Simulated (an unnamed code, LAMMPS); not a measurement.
# Se in place of S at several sites of amorphous Cd12Hg24S36 (72 atoms): runs compared

At which site of amorphous Cd12Hg24S36 (72 atoms) does Se in place of S cost least, and what about the site decides it?

Computed with the unnamed code: Kohn-Sham DFT, LDA, PAW (set soft_2), plane waves.

### Step 1. The cell as built

The cell holds 72 atoms: 12 Cd, 24 Hg and 36 S. Its edges and angles: a = 12.348 Å, b = 12.348 Å, c = 12.348 Å, α = 90.0°, β = 90.0°, γ = 90.0°. 72 atoms (12 Cd, 24 Hg, 36 S) placed at random at 6.45 g/cm³, melted at 2500 K for 10 ps at fixed volume with the Stillinger-Weber II-VI potential (Zhou et al., Phys. Rev. B 88, 085309 (2013)). Quenched from 2500 K to 100 K at 1000 K/ps and fixed volume, held 5 ps, then minimised at fixed cell.

What the set-up can't give: The quench rate of 1000 K/ps far exceeds what a furnace or splat quench reaches, so expect more defects and frozen-in strain than in a real sample. The starting topology of bonds comes from the classical model, and needn't be the one that DFT or experiment would give. The Brillouin zone is sampled at Γ only, in a cell whose shortest periodic width is 12 Å. Spin–orbit coupling is left out, which matters for the levels of the heavy elements.

### Step 2. The reference run

The reference is a single point at the end of the relaxation.

Every defect cell starts from the geometry of this run and is relaxed in the fixed cell.

Its input, with most atom lines left out:

```yaml
crystal:
  lattice:
    - [12.3485, 0.0, 0.0]
    - [0.0, 12.3485, 0.0]
    - [0.0, 0.0, 12.3485]
  atoms:
    - { symbol: Cd, position: [0.37415, 0.6113, 0.23572] }
    - { symbol: Cd, position: [0.38338, 0.06984, 0.21527] }
    - { symbol: Cd, position: [0.64789, 0.29482, 0.24679] }
    - { symbol: Cd, position: [0.03189, 0.63158, 0.75214] }
    - { symbol: Cd, position: [0.10261, 0.05076, 0.09479] }
    - { symbol: Cd, position: [0.03965, 0.62773, 0.23517] }
    - { symbol: Cd, position: [0.73471, 0.71054, 0.70094] }
    [... atom lines 8 to 72 left out ...]
kpoints:
  mp_grid: { grid: [1, 1, 1] }
hamiltonian:
  xc: lda
scf:
  occupations: { method: fermi_dirac, width: 0.025 }
output:
  forces: true
  stress: true
  populations: true
  dos:
    method: { smearing: { sigma: 0.15 } }
    de: 0.1
    projected: { site_lists: { Cd: [Cd], Hg: [Hg], S: [S] } }
  eigenvalues: true
  write_density: true
  write_potential: true
  volumetric_format: npy
  elf: true
```

* free energy per atom: -6295.3526 eV/atom
* r.m.s. force component: 0.01021 eV/Å
* pressure: -1.08 GPa

Filled and empty levels are parted by 1.23 eV (at Γ alone); a local or semilocal functional tends to put such gaps too low. In a disordered cell it changes from sample to sample, and tail or defect levels can set it.

### Step 3. The runs

Each row is one run, on 4 threads of Arm Neoverse V1, shared host. The free energy is the program's total, comparable only between runs with the same functional, potentials and atoms.

| run | atoms | outcome | ionic steps, all passes | free energy (eV) | time | host memory (GiB) |
| --- | --- | --- | --- | --- | --- | --- |
| Single point at the start | 72 | converged | - | -453242.252 | 36 s | 2.6 |
| Relaxation | 72 | converged | 52 | -453265.389 | 19 min | 2.7 |
| Single point at the relaxed geometry | 72 | converged | - | -453265.389 | 47 s | 2.7 |
| Se on a site of S, site S69 | 72 | converged | 4 | -457779.024 | 2.1 min | 2.8 |
| Se on a site of S, site S70 | 72 | converged | 4 | -457779.088 | 2.3 min | 2.8 |
| Se on a site of S, site S72 | 72 | converged | 4 | -457779.124 | 2.2 min | 2.8 |
| Se on a site of S, site S49 | 72 | converged | 4 | -457779.038 | 2.3 min | 2.8 |
| Se on a site of S, site S62 | 72 | converged | 4 | -457779.146 | 2.4 min | 2.8 |
| Se on a site of S, site S53 | 72 | converged | 6 | -457779.070 | 3.4 min | 2.8 |

The surroundings of site S62, the cheapest one, after relaxation, nearest first, numbered as they follow in the input and with coordinates relative to it.

| atom | x | y | z | distance (Å) | bonds |
| --- | --- | --- | --- | --- | --- |
| Se62 | 0.03 | 0.12 | 0.05 | 0.13 | 3 |
| Hg15 | -0.18 | 0.37 | -2.43 | 2.46 | 3 |
| Cd1 | 2.07 | -1.23 | 0.92 | 2.58 | 3 |
| Cd6 | -2.21 | -1.00 | 0.93 | 2.59 | 4 |
| S49 | -1.98 | 0.90 | 2.75 | 3.51 | 3 |
| Hg26 | 2.52 | 1.61 | -2.18 | 3.70 | 1 |
| Hg25 | -0.93 | 2.90 | 2.20 | 3.75 | 2 |
| S47 | -1.99 | 2.26 | -2.37 | 3.83 | 4 |
| Hg14 | 3.38 | -0.91 | -1.82 | 3.95 | 0 |
| S38 | 2.14 | -0.76 | 3.42 | 4.11 | 3 |
| Hg19 | -0.12 | -0.85 | 4.03 | 4.12 | 2 |
| S43 | 1.16 | 3.71 | -1.64 | 4.22 | 4 |
| S72 | -1.84 | -3.36 | 1.79 | 4.23 | 3 |

The column of bonds counts only the pairs S-S within 2.37 Å, S-Hg within 2.77 Å, S-Cd within 2.93 Å, Hg-Se within 2.95 Å, Cd-Se within 3.09 Å; other neighbours, such as metal atoms beside each other in a compound, aren't counted, and periodic images can show an atom twice.

### Step 4. The sites compared

All these cells hold the same atoms, so their energies can be compared with no chemical potential.

| site | neighbours | mean distance (Å) | atoms within 6 Å | energy over the best site (eV) | before relaxation (eV) | gain on relaxing (eV) |
| --- | --- | --- | --- | --- | --- | --- |
| S62 | Cd2Hg | 2.46 | 34 | 0.00 | 0.00 | 0.15 |
| S72 | CdHg2 | 2.53 | 35 | 0.02 | 0.00 | 0.12 |
| S70 | Cd3Hg | 2.55 | 34 | 0.06 | 0.06 | 0.14 |
| S53 | CdS | 2.28 | 37 | 0.08 | 0.17 | 0.24 |
| S49 | CdHg2 | 2.48 | 33 | 0.11 | 0.12 | 0.16 |
| S69 | S2 | 2.07 | 34 | 0.12 | 0.33 | 0.36 |

Neighbours are those of the relaxed host within 2.37 Å (S-S), 2.77 Å (S-Hg), 2.93 Å (S-Cd); other pairs aren't counted.

### Step 5. Findings

The cheapest site is S62 (3 neighbours, Cd2Hg); the dearest, S69 (2 neighbours, S2), costs 0.12 eV more. By coordination the energies over the best site are 0.08 to 0.12 eV with 2 neighbours, 0.00 to 0.11 eV with 3 neighbours and 0.06 eV with 4 neighbours. Relaxation changes the order: the best site before relaxing was S72.

**Limits.** Defects are neutral and interact with their images. In a disordered cell the relaxation can also rearrange atoms far from the site. Only 6 of the 36 S sites were tried; unless symmetry makes the others alike to these, a cheaper one may exist.

The DFT runs together took 35 min of wall time.

[Logs are printed without paths, hosts, clocks, repeated set-up lines and the standing remarks that a program may print on its own settings, such as how far it seeks lower states.]

[Hosts, paths, dates, database ids (printed as entryN), source tags and the programs' standing remarks are cut or masked in the printed files.]
